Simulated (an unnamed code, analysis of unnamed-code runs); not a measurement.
**Spin states of V_Al in Al2ZnS4 (Fd-3m)**

Aim: which arrangement of moments on the neighbours of V_Al in Al2ZnS4 (Fd-3m) lies lowest at charge 0? Model: a cell of 56 host atoms with 1 Al taken out, one relaxed structure.

Calculated with the unnamed code; plane-wave PAW DFT, PBEsol; single point of a defect supercell from a chosen pattern of moments, total moment held; PAW set soft_1.

In doubt: warnings of the run leave room for a lower electronic state (unnamed code), so energies may not be the lowest and differences between runs may mislead.

## 1. The starting structure

The cell holds 55 atoms: 15 Al, 8 Zn and 32 S. Cell: a = 9.974 Å, b = 9.974 Å, c = 9.974 Å, α = 90.0°, β = 90.0°, γ = 90.0°. It derives from Al2ZnS4 (space group Fd-3m). Nearest the centre at fractional (0.625, 0.625, 0.625): S55 at 2.44 Å, S43 at 2.45 Å, S39 at 2.45 Å, S25 at 2.45 Å, S50 at 2.45 Å, S47 at 2.46 Å, Al4 at 3.46 Å, Al6 at 3.46 Å.

The cell's shortest repeat is 10.0 Å.

## 2. The first start

Dangling bonds can carry their moments parallel or opposed, and an SCF tends to stay where it starts, so several patterns are tried without symmetry.

Starting moments of +1, −1 or 0 μB sit on S55, S43, S39 and S25; their sum is held.

The input, signs.q0_M3.pbesol.0/input.yaml:

```yaml
crystal:
  lattice:
    - [9.97351626, 0.0, 0.0]
    - [0.0, 9.97351626, 0.0]
    - [0.0, 0.0, 9.97351626]
  atoms:
    - { symbol: Al, position: [0.3789811447, 0.37883362353, 0.62923577167] }
    - { symbol: Al, position: [0.37456147352, 0.87482536736, 0.12564376308] }
    - { symbol: Al, position: [0.87502956539, 0.37435555056, 0.12568503332] }
    - { symbol: Al, position: [0.87060413093, 0.8703776947, 0.62210759347] }
    - { symbol: Al, position: [0.37455358118, 0.12457748174, 0.87589200605] }
    - { symbol: Al, position: [0.37898463284, 0.62815948056, 0.37991171268] }
    - { symbol: Al, position: [0.87504219883, 0.12461096138, 0.37543037049] }
    - { symbol: Al, position: [0.87060744168, 0.62103377167, 0.87141781969] }
    - { symbol: Al, position: [0.12479703192, 0.12458629851, 0.62565728477] }
    - { symbol: Al, position: [0.1247992145, 0.6245923795, 0.12565697913] }
    - { symbol: Al, position: [0.62480509075, 0.12458772469, 0.12565921983] }
    - { symbol: Al, position: [0.1247896082, 0.37434034392, 0.87592646917] }
    - { symbol: Al, position: [0.1248080517, 0.87484861859, 0.3754083556] }
    - { symbol: Al, position: [0.6283352724, 0.37881613628, 0.37990309383] }
    - { symbol: Al, position: [0.62123496038, 0.87034429488, 0.87140580589] }
    - { symbol: Zn, position: [0.25207833228, 0.25183862333, 0.25290048194] }
    - { symbol: Zn, position: [0.24791422636, 0.7480763293, 0.74915387268] }
    - { symbol: Zn, position: [0.74835601862, 0.24768156897, 0.74920386139] }
    - { symbol: Zn, position: [0.74835610027, 0.74812985204, 0.24874568903] }
    - { symbol: Zn, position: [-0.00247164947, -0.00265607767, -0.00158275625] }
    - { symbol: Zn, position: [0.00169450223, 0.50109474022, 0.5021674404] }
    - { symbol: Zn, position: [0.50125925122, 0.00149969492, 0.50213418932] }
    - { symbol: Zn, position: [0.5012544753, 0.50106626958, 0.00257815836] }
    - { symbol: S, position: [0.38379144162, 0.11616381464, 0.11722897152] }
    - { symbol: S, position: [0.37958994394, 0.61642313448, 0.61749936404], spin: 1.0 }
    - { symbol: S, position: [0.88379117364, 0.11375928836, 0.61623361923] }
    - { symbol: S, position: [0.88379049963, 0.61517001485, 0.11482735068] }
    - { symbol: S, position: [0.36531235097, 0.36511502237, 0.86870085076] }
    - { symbol: S, position: [0.36532178366, 0.86761878972, 0.36618690098] }
    - { symbol: S, position: [0.86779152319, 0.36514187237, 0.36621310677] }
    - { symbol: S, position: [0.86276725712, 0.86257940989, 0.86365477616] }
    - { symbol: S, position: [0.38681655016, 0.38661236649, 0.38767935161] }
    - { symbol: S, position: [0.38179651784, 0.88404651448, 0.88511040732] }
    - { symbol: S, position: [0.88426622559, 0.38157161889, 0.88515247716] }
    - { symbol: S, position: [0.88428224795, 0.88407457674, 0.38263728032] }
    - { symbol: S, position: [0.36582309561, 0.13544903122, 0.63508877679] }
    - { symbol: S, position: [0.36581559261, 0.6340222182, 0.13651121539] }
    - { symbol: S, position: [0.86581314281, 0.13301374842, 0.13409505421] }
    - { symbol: S, position: [0.87001001115, 0.6327669607, 0.63382129003], spin: -1.0 }
    - { symbol: S, position: [0.13562203541, 0.36561938011, 0.63509419032] }
    - { symbol: S, position: [0.13321858239, 0.86564537494, 0.13406701107] }
    - { symbol: S, position: [0.63421369554, 0.36565249021, 0.13652481855] }
    - { symbol: S, position: [0.63300691161, 0.86989743927, 0.63378142662], spin: 0.0 }
    - { symbol: S, position: [0.13320963668, 0.13299382959, 0.86671516804] }
    - { symbol: S, position: [0.13563187938, 0.63401500036, 0.36669485584] }
    - { symbol: S, position: [0.6342129362, 0.13543277566, 0.36670395432] }
    - { symbol: S, position: [0.63299110178, 0.63272274087, 0.87097469325] }
    - { symbol: S, position: [0.11637173232, 0.38353851508, 0.11726916228] }
    - { symbol: S, position: [0.11395865691, 0.88355052478, 0.61623827519] }
    - { symbol: S, position: [0.61660003211, 0.37925533844, 0.61751903562] }
    - { symbol: S, position: [0.6153810716, 0.88352323877, 0.11479834945] }
    - { symbol: S, position: [0.11638968078, 0.11619204322, 0.38460380388] }
    - { symbol: S, position: [0.11394598571, 0.6151678995, 0.88462438091] }
    - { symbol: S, position: [0.61538362467, 0.11372967553, 0.88460382238] }
    - { symbol: S, position: [0.61661285795, 0.61644291437, 0.38033430878], spin: 1.0 }
  host:
    repeats: [1, 1, 1]
    atoms:
      - { symbol: Al, position: [0.375, 0.375, 0.625] }
      - { symbol: Al, position: [0.375, 0.875, 0.125] }
      # ... 54 more atoms of the perfect host
  symmetry: { detect: false }
basis:
  ecutwfc: 420
  xc_grid: 2
hamiltonian:
  xc: pbesol
  pseudopotentials: { kind: paw, paw: { folder: soft_1 }, xc_functional: pbe }
kpoints:
  mp_grid: { grid: [1, 1, 1] }
magnetization:
  spin_polarized: true
  initial_magnetization: 1
  spin_locking: { lock_magnetization: hard }
scf:
  occupations: { method: fermi_dirac, width: 0.01 }
  max_iter: 60
  lower_state_search: "off"
output:
  forces: true
```

Run with:

```sh
$ dft run input.yaml --threads 4 --pin off --max-ram 7536MiB --backend cpu --events-out ev --progress --plain --runs-dir out
```

Numbers of over 12 decimals in the logs are rounded to 6 here.

The program printed:

```text
[... repeated set-up lines and file paths are left out, and long positions are rounded to six places ...]
Engine: dft, aarch64-unknown-linux-gnu
Pseudopotentials: kind: paw
Pseudopotential: Al, paw, valence charge 3, recommended cutoff 420 eV (normal), soft_1/Al.paw
Pseudopotential: Zn, paw, valence charge 12, recommended cutoff 420 eV (normal), soft_1/Zn.paw
Pseudopotential: S, paw, valence charge 6, recommended cutoff 420 eV (normal), soft_1/S.paw
Functional definition: PBEsol
  exchange = pbesol_x
  correlation = pbesol_c
Crystal: 55 atoms, lattice volume = 992.076 Å³
Basis set: ecut = 420 eV, 19381 PW (Γ), exchange–correlation on 144×144×144 points (8 copies of the dense FFT grid, shifted against one another)
Bands: 222, of which v1, the nominal top of the filled ones, is band 167 counted from 1 (166 counted from 0)
Symmetry: 1 space group operations
k-points: 1
Non-local potential: Al, projectors of the file, l = 0: 2, l = 1: 2, l = 2: 1
Non-local potential: Zn, projectors of the file, l = 0: 2, l = 1: 2, l = 2: 3, l = 3: 1
Non-local potential: S, projectors of the file, l = 0: 2, l = 1: 2, l = 2: 1
PAW form: soft (Blöchl's): semilocal exchange-correlation on the pseudo side does not see the compensation charge
PAW frozen core: Al, regenerated for the run's functional, and the local potential with it (the file was generated under x = pbe(κ = 0.804, μ = 0.219515), c = pbe(β = 0.066725))
PAW frozen core: Zn, regenerated for the run's functional, and the local potential with it (the file was generated under x = pbe(κ = 0.804, μ = 0.219515), c = pbe(β = 0.066725))
PAW frozen core: S, regenerated for the run's functional, and the local potential with it (the file was generated under x = pbe(κ = 0.804, μ = 0.219515), c = pbe(β = 0.066725))
PAW one-centre angular grid: Al, 110 points (default); XC on 64 Gauss nodes
PAW one-centre angular grid: Zn, 590 points (default); XC on 64 Gauss nodes
PAW one-centre angular grid: S, 110 points (default); XC on 64 Gauss nodes
Initial density: superposition of atomic densities (chi_scale 0.1, normalization cell, long waves kept (reshape's long-wave potential 0.12 eV rms))
Starting moments: Σ|m| = 3 μB on 3 of 55 sites
Initial wavefunctions: pseudopotential atomic-orbital guess
Functional: x = pbesol(κ = 0.804, μ = 0.123457), c = pbesol(β = 0.046)
SCF iter   1: F=—  HF=-62488.715253 eV  |F-HF|=—  |Δ(HF+E_count)|=         —  Δρ=2.54e-2 (↑2.54e-2 ↓2.53e-2)  dr2=1.91e1  dr2_m=2.29e-1  M=1.000 μB ∫|m|=2.446 μB  β_m=0.30  ethr=3.10e-3  ⟨swp⟩=8.0  Hψ=2259  notcnv=0  defer=78
preconditioner: auto → Resta (q_TF=auto, 2.274 Å⁻¹)  ε∞=4.8  [insulator: Δε(μ)=0.180 eV  Ē_g=11.073 eV  σ=0.010 eV  W_gap=1.00  n_scr=202 (ndim 8)  ℏωp=21.5 eV  f_vac=0.000  D(μ)=0.03/eV (n_scr^D=0)  ε∞_Penn≈4.8]
spin=Collinear: Resta preconditioning applied to the charge; magnetization (m = ρ↑ − ρ↓) channel mixes plain (no charge-response kernel on spin).
SCF iter   2: F=—  HF=-62485.340551 eV  |F-HF|=—  |Δ(HF+E_count)|=    3.37e0  Δρ=1.54e-2 (↑1.54e-2 ↓1.54e-2)  dr2=7.74e0  dr2_m=2.05e-1  M=1.000 μB ∫|m|=1.905 μB  β_m=0.30  ethr=3.10e-3  ⟨swp⟩=2.0  Hψ=794  notcnv=0  defer=96
SCF iter   3: F=—  HF=-62483.904713 eV  |F-HF|=—  |Δ(HF+E_count)|=    1.44e0  Δρ=8.77e-3 (↑8.77e-3 ↓8.68e-3)  dr2=3.43e0  dr2_m=7.76e-2  M=1.000 μB ∫|m|=2.457 μB  β_m=0.30  ethr=2.32e-3  ⟨swp⟩=2.0  Hψ=523  notcnv=0  defer=98
SCF iter   4: F=—  HF=-62483.396181 eV  |F-HF|=—  |Δ(HF+E_count)|=   5.09e-1  Δρ=5.00e-3 (↑5.00e-3 ↓4.98e-3)  dr2=7.64e-1  dr2_m=5.52e-2  M=1.000 μB ∫|m|=2.466 μB  β_m=0.30  ethr=1.03e-3  ⟨swp⟩=3.0  Hψ=616  notcnv=0  defer=98
SCF iter   5: F=—  HF=-62483.434579 eV  |F-HF|=—  |Δ(HF+E_count)|=   3.84e-2  Δρ=5.06e-3 (↑4.52e-3 ↓5.06e-3)  dr2=1.23e0  dr2_m=9.96e-2  M=1.000 μB ∫|m|=2.066 μB  β_m=0.30  ethr=2.30e-4  ⟨swp⟩=3.0  Hψ=795  notcnv=0  defer=98
[...]
SCF iter  24: F=—  HF=-62483.459123 eV  |F-HF|=—  |Δ(HF+E_count)|=   3.40e-6  Δρ=1.98e-5 (↑1.98e-5 ↓8.76e-6)  dr2=6.59e-6  dr2_m=1.47e-6  M=1.000 μB ∫|m|=2.606 μB  β_m=0.70  ethr=4.27e-9  ⟨swp⟩=2.0  Hψ=652  notcnv=0  defer=98
SCF iter  25: F=—  HF=-62483.459124 eV  |F-HF|=—  |Δ(HF+E_count)|=   1.32e-6  Δρ=1.41e-5 (↑1.41e-5 ↓5.11e-6)  dr2=3.99e-6  dr2_m=6.77e-7  M=1.000 μB ∫|m|=2.606 μB  β_m=0.83  ethr=1.98e-9  ⟨swp⟩=2.0  Hψ=643  notcnv=0  defer=98
SCF iter  26: F=—  HF=-62483.459125 eV  |F-HF|=—  |Δ(HF+E_count)|=   3.58e-7  Δρ=6.69e-6 (↑6.69e-6 ↓2.65e-6)  dr2=9.36e-7  dr2_m=1.60e-7  M=1.000 μB ∫|m|=2.606 μB  β_m=0.91  ethr=1.20e-9  ⟨swp⟩=2.0  Hψ=652  notcnv=0  defer=98
SCF iter  27: F=—  HF=-62483.459125 eV  |F-HF|=—  |Δ(HF+E_count)|=   1.55e-7  Δρ=4.10e-6 (↑2.31e-6 ↓4.10e-6)  dr2=7.08e-7  dr2_m=3.17e-8  M=1.000 μB ∫|m|=2.606 μB  β_m=0.73  ethr=2.81e-10  ⟨swp⟩=2.5  Hψ=670  notcnv=0  defer=98
iter 28 did not close the SCF: its close was put off for a magnetic moment that had not settled (scf_convergence_deferred on its scf_iter line)
SCF iter  28: F=-62483.459125 eV  HF=-62483.459125 eV  |F-HF|=4.27e-8  |Δ(HF+E_count)|=   4.90e-8  Δρ=1.20e-6 (↑1.20e-6 ↓6.96e-7)  dr2=5.65e-8  dr2_m=4.50e-9  M=1.000 μB ∫|m|=2.606 μB  β_m=0.73  ethr=3.00e-11  ⟨swp⟩=3.0  Hψ=1329  notcnv=0
iter 29 did not close the SCF: its close was put off for a magnetic moment that had not settled (scf_convergence_deferred on its scf_iter line)
SCF iter  29: F=-62483.459125 eV  HF=-62483.459125 eV  |F-HF|=6.88e-9  |Δ(HF+E_count)|=  5.75e-10  Δρ=5.20e-7 (↑4.95e-7 ↓5.20e-7)  dr2=1.09e-8  dr2_m=1.45e-9  M=1.000 μB ∫|m|=2.606 μB  β_m=0.82  ethr=1.70e-11  ⟨swp⟩=2.0  Hψ=1103  notcnv=0
SCF iter  30: F=-62483.459125 eV  HF=-62483.459125 eV  |F-HF|=1.26e-9  |Δ(HF+E_count)|=  7.79e-10  Δρ=1.95e-7 (↑1.95e-7 ↓1.80e-7)  dr2=1.87e-9  dr2_m=1.14e-10  M=1.000 μB ∫|m|=2.606 μB  ethr=3.26e-12  ⟨swp⟩=1.0  Hψ=1106  notcnv=0
SCF 1 converged in 30 iterations: F = -62483.459125 eV  dr2 = 1.87e-9
[...]
SCF converged after 30 iterations
Stability checked in part: among states of this total moment the steps that led to this state did not find it unstable. No probe was made; neither looks for a lower state of another moment (fixed_total_moment; see scf.lower_state_search)
Magnetization: 1.0000 μB (167.0000 up, 166.0000 down)
Absolute magnetization: 2.6078 μB (∫|ρ↑−ρ↓|, with the PAW one-centre terms)
Spin contamination: 0.9964 ħ² per cell (⟨S²⟩ above its minimum at these occupations)
Per-site moments (μB) at R_I (Å): [(-0.000650315, 0.978656), (0.000543674, 0.990747), (-0.000687142, 0.990724), [... 52 left out ...]
Free energy (F): -62483.459125 eV
Harris-Foulkes:  -62483.459125 eV  (|F-HF|=1.26e-9)
Internal energy: -62483.458643 eV  (E = F + TS)
E sigma→0 (E₀):  -62483.458884 eV
Entropy (-TS):   -0.000482 eV (-0.009 meV/atom)
Fermi energy:    6.273381 (↑ 6.242815, ↓ 6.285890) eV
--- Per-component energies (eV) ---
  E_band       = 235.032011
  E_kinetic    = 4969.595604
  E_local      = -22358.443802  (includes V_loc(G=0)·N_el)
  E_nonlocal   = 7807.417282
  E_hartree    = 8529.784652
  E_xc         = -4026.966166
  E_vxc        = -3530.942083  (∫ρ·V_xc dr)
  E_paw        = -40678.133899  (= ΣΔE_a)
  E_vpaw       = -3712.161683  (= ΣTr[D̂ρ^β])
  E_aug_tail   = -0.001905  (compensation charges beyond the density's cutoff)
  E_ewald      = -16735.358721
  E_core_change = 8.648313  (= ΣΔE_core)
  E_smearing   = -0.000482  (= −TS)
  E_closure    = -0.000000  (closes the sum)
  Σ components = -62483.459125   (vs F -62483.459125, Δ=0.00e0)
--- Forces (eV/Å), atoms counted from 1 ---
  atom   1  Al     0.01290512     0.01280736    -0.00373064
  atom   2  Al     0.01680832    -0.01655064     0.00028370
  [... 1 atom left out ...]
  atom   4  Al    -0.01356442    -0.01374912     0.00309702
  [... 1 atom left out ...]
  atom   6  Al     0.06483065    -0.01006384    -0.05404038
  [... 7 atoms left out ...]
  atom  14  Al    -0.00747150     0.00017674     0.05078397
  atom  15  Al     0.01041665    -0.06405947     0.05270636
  [... 9 atoms left out ...]
  atom  25  S     -0.01361378     0.01594469     0.01266389
  [... 13 atoms left out ...]
  atom  39  S      0.02110364    -0.07049780     0.05813083
  [... 3 atoms left out ...]
  atom  43  S     -0.01721285     0.01389269    -0.01046850
  [... 3 atoms left out ...]
  atom  47  S     -0.03241746     0.06008916    -0.01752952
  [... 2 atoms left out ...]
  atom  50  S      0.06986500    -0.02031029    -0.05894794
  [... 4 atoms left out ...]
  atom  55  S     -0.05963169     0.03145202     0.01768968
  max |Σ_I F_I| component: 3.39e-6 eV/Å
```

Elapsed: 32 s, on 4 threads of Arm Neoverse V1, shared host; peak memory 1.5 GiB.

In the SCF lines HF is the Harris–Foulkes energy and dr2 the Hartree energy of the density residual, in eV; the loop may stop once dr2 is under the threshold and the program's other checks hold. Hψ counts applications of the Hamiltonian.

## 3. All starts

The runs differ in the starting moments and the total held.

```csv
functional,start,total (μB),E = F + TS over the lowest (eV),S55,S43,S39,S25,∫|m| (μB)
PBEsol,1 0 -1 1,1,0.088,0.18,0.21,-0.16,0.20,2.61
PBEsol,0 1 1 1,3,0.000,0.21,0.21,0.21,0.21,3.16
PBEsol,-1 0 1 1,1,0.088,-0.16,-0.16,0.18,0.18,2.61
PBEsol,1 0 0 0,1,0.088,0.21,0.21,0.18,0.18,2.61
PBEsol,1 1 0 1,3,0.000,0.21,0.21,0.21,0.21,3.16
PBEsol,0 0 1 0,1,0.103,0.21,0.04,0.21,-0.22,2.34
```

## 4. What came out

| Quantity | Value |
| --- | --- |
| lowest total moment (PBEsol) | 3 μB |
| next total moment (PBEsol) | 1 μB, 0.088 eV higher |

**Reading.** Under PBEsol the 6 starts end in 3 distinct energies; a total of 3 μB lies lowest, 0.088 eV under 1 μB. In the lowest state the spheres of these neighbours hold 0.84 of the 3 μB, so most of the spin lies outside them or farther off. All runs stand on the structure relaxed at a total moment of 3 μB, which favours that state; relaxing each could change the order of states within some tenths of an eV. Keep in mind: sampling at the zone centre alone can move energies of charged and open-shell states by tenths of an eV or more in cells of this size; PBEsol makes the gap too small and tends to spread out bound carriers.

[Logs are printed without paths, hosts, clocks, repeated set-up lines and the standing remarks that a program may print on its own settings, such as how far it seeks lower states.]

[Hosts, paths, dates, database ids (printed as entryN), source tags and the programs' standing remarks are cut or masked in the printed files.]

[For some hosts the program warned that the k-mesh of the response run may be too coarse for force constants and the static dielectric constant; such warnings are not shown here.]
